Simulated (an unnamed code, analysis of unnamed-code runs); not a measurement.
# CaZn2P2 (P-3m1), nudged elastic band: V_P hop (4.2 Å) (q = +3), part 2 of 4

How high is the barrier when P changes place in CaZn2P2 (P-3m1)? The case: V_P hop (4.2 Å), charge +3, in a cell of 40 host atoms with 1 P taken out.

unnamed code; plane-wave PAW DFT, LDA; nudged elastic band between two relaxed defect structures at fixed charge in a uniform background.

So far: The starting structure; Relaxation of the start point, charge +3.

## Step 3: Relaxation of the end point, charge +3

Level of this step: plane-wave PAW DFT, LDA; relaxation of all atoms of a defect supercell at fixed charge in a uniform background (unnamed code).

The end point is relaxed in the same cell and settings, so that the two energies compare.

File qp3.end/input.yaml:

```yaml
crystal:
  lattice:
    - [7.88024454, 6.0e-08, 0.0]
    - [-3.94012232, 6.82449193, 0.0]
    - [0.0, 0.0, 13.28416606]
  atoms:
    - { symbol: Ca, position: [0.0, 0.0, 0.0] }
    - { symbol: Zn, position: [0.16666667, 0.33333333, 0.3170457] }
[... 3 atom lines left out ...]
    - { symbol: Ca, position: [0.0, 0.0, 0.5] }
[... 3 atom lines left out ...]
    - { symbol: P, position: [0.16666667, 0.33333333, 0.63048092] }
[... 1 atom line left out ...]
    - { symbol: Zn, position: [0.16666667, 0.83333333, 0.3170457] }
[... 2 atom lines left out ...]
    - { symbol: Ca, position: [0.0, 0.5, 0.5] }
[... 1 atom line left out ...]
    - { symbol: Zn, position: [0.33333333, 0.66666667, 0.6829543] }
[... 1 atom line left out ...]
    - { symbol: P, position: [0.16666667, 0.83333333, 0.63048092] }
[... 3 atom lines left out ...]
    - { symbol: P, position: [0.83333333, 0.16666667, 0.36951908] }
[... 1 atom line left out ...]
    - { symbol: Ca, position: [0.5, 0.0, 0.5] }
[... 5 atom lines left out ...]
    - { symbol: Zn, position: [0.66666667, 0.83333333, 0.3170457] }
[... 1 atom line left out ...]
    - { symbol: P, position: [0.83333333, 0.66666667, 0.36951908] }
[... 1 atom line left out ...]
    - { symbol: Ca, position: [0.5, 0.5, 0.5] }
[... 3 atom lines left out ...]
    - { symbol: P, position: [0.333333, 0.666667, 0.368125] }
total_charge: 3
basis:
  ecutwfc: 420
  xc_grid: 2
hamiltonian:
  xc: lda
kpoints:
  mp_grid: { grid: [1, 1, 1] }
scf:
  occupations: { method: fermi_dirac, width: 0.01 }
  max_iter: 60
output:
  forces: true
relax:
  f_tol: 0.02
  max_steps: 70
  random_displacement: { amplitude: 0.03, seed: 739 }
```

Command:

```console
> dft run input.yaml --threads 4 --pin off --max-ram 7536MiB --backend cpu --events-out ev --progress --plain --runs-dir out
```

Numbers of over 12 decimals in the logs are rounded to 6 here.

What it wrote:

```text
[...]
Crystal: 39 atoms, lattice volume = 714.405 Å³
Basis set: ecut = 420 eV, 13959 PW (Γ), exchange–correlation on 108×108×180 points (8 copies of the dense FFT grid, shifted against one another)
Bands: 211, of which v1, the nominal top of the filled ones, is band 172 counted from 1 (171 counted from 0)
Symmetry: 1 space group operations
k-points: 1
[...]
SCF iter   1: F=—  HF=-77053.273038 eV  |F-HF|=—  |Δ(HF+E_count)|=         —  Δρ=3.44e-2  dr2=7.51e0  ethr=1.77e-3  ⟨swp⟩=9.0  Hψ=1039  notcnv=0  defer=27
[...]
SCF iter  11: F=-77050.904340 eV  HF=-77050.904345 eV  |F-HF|=4.56e-6  |Δ(HF+E_count)|=   1.04e-6  Δρ=1.23e-5  dr2=4.50e-6  ethr=2.91e-9  ⟨swp⟩=4.0  Hψ=581  notcnv=0
SCF 1 converged in 11 iterations: F = -77050.904340 eV  dr2 = 4.50e-6
[...]
- { symbol: Ca, position: [0.000462, 0.500545, 0.504484] }
    - { symbol: Zn, position: [0.166146, 0.832407, 0.812272] }
    - { symbol: Zn, position: [0.335228, 0.668264, 0.687867] }
    - { symbol: P, position: [0.341032, 0.670591, 0.872179] }
    - { symbol: P, position: [0.167383, 0.834858, 0.629219] }
    - { symbol: Ca, position: [0.501866, -0.001380, -0.001636] }
[...]
- { symbol: P, position: [0.833242, 0.166265, 0.377302] }
[...]
- { symbol: Ca, position: [0.494929, 0.005560, 0.493840] }
[...]
- { symbol: Ca, position: [0.501535, 0.503159, -0.001647] }
    - { symbol: Zn, position: [0.667180, 0.833686, 0.313146] }
    - { symbol: Zn, position: [0.833873, 0.665140, 0.191255] }
    - { symbol: P, position: [0.833122, 0.667609, 0.377294] }
    - { symbol: P, position: [0.666579, 0.832881, 0.131553] }
    - { symbol: Ca, position: [0.494686, 0.488801, 0.493694] }
    - { symbol: Zn, position: [0.667221, 0.834273, 0.799514] }
    - { symbol: Zn, position: [0.832886, 0.668215, 0.687888] }
    - { symbol: P, position: [0.829700, 0.670524, 0.872267] }
    - { symbol: P, position: [0.334865, 0.667422, 0.377271] }
[key lines of the parts left out:]
SCF converged after 11 iterations
Free energy (F): -77051.441558 eV
Fermi energy:    8.698170 eV
```

The job ended after 18 s (4 threads of Arm Neoverse V2, shared host; peak memory 0.75 GiB).

Relaxation path:

```csv
step,energy less that of the first step (eV),largest force component (eV/Å)
1,0.0000,0.5792
2,-0.2617,0.5241
3,-0.4891,0.2267
4,-0.5343,0.0373
5,-0.5372,0.0199
```

The atoms that moved most (Å, from the sites as typed, ahead of the random displacement, the mean shift of all atoms taken out):

```csv
atom,dx,dy,dz,length
Zn36,0.000,0.005,-0.231,0.231
P9,0.000,-0.003,0.128,0.128
P39,0.008,0.003,0.124,0.124
Zn8,0.000,0.001,0.120,0.120
Zn32,0.009,-0.012,0.112,0.113
Ca35,0.001,-0.078,-0.082,0.113
Zn13,-0.010,-0.011,0.111,0.112
Ca6,0.065,0.037,-0.080,0.110
```

Neighbours of P39 at the end:

```csv
atom,distance (Å)
Zn31,2.423
Zn12,2.432
Zn2,2.435
Zn13,2.472
Ca25,2.780
Ca35,2.781
Ca15,2.840
P33,3.926
P23,3.929
P4,3.941
P34,3.972
```

Read from the output:

* free energy: -77051.4416 eV
* smearing term TS: 0.02759 eV
* largest move from the ideal geometry of this structure, a common shift of the far atoms taken out: 0.2250 Å

The relaxation gained 0.537 eV and ended with a largest force component of 0.020 eV/Å. The end lies within 1 meV of the start.

(Continued in part 3 of 4.)

[Logs are printed without paths, hosts, clocks, repeated set-up lines and the standing remarks that a program may print on its own settings, such as how far it seeks lower states.]

[Hosts, paths, dates, database ids (printed as entryN), source tags and the programs' standing remarks are cut or masked in the printed files.]
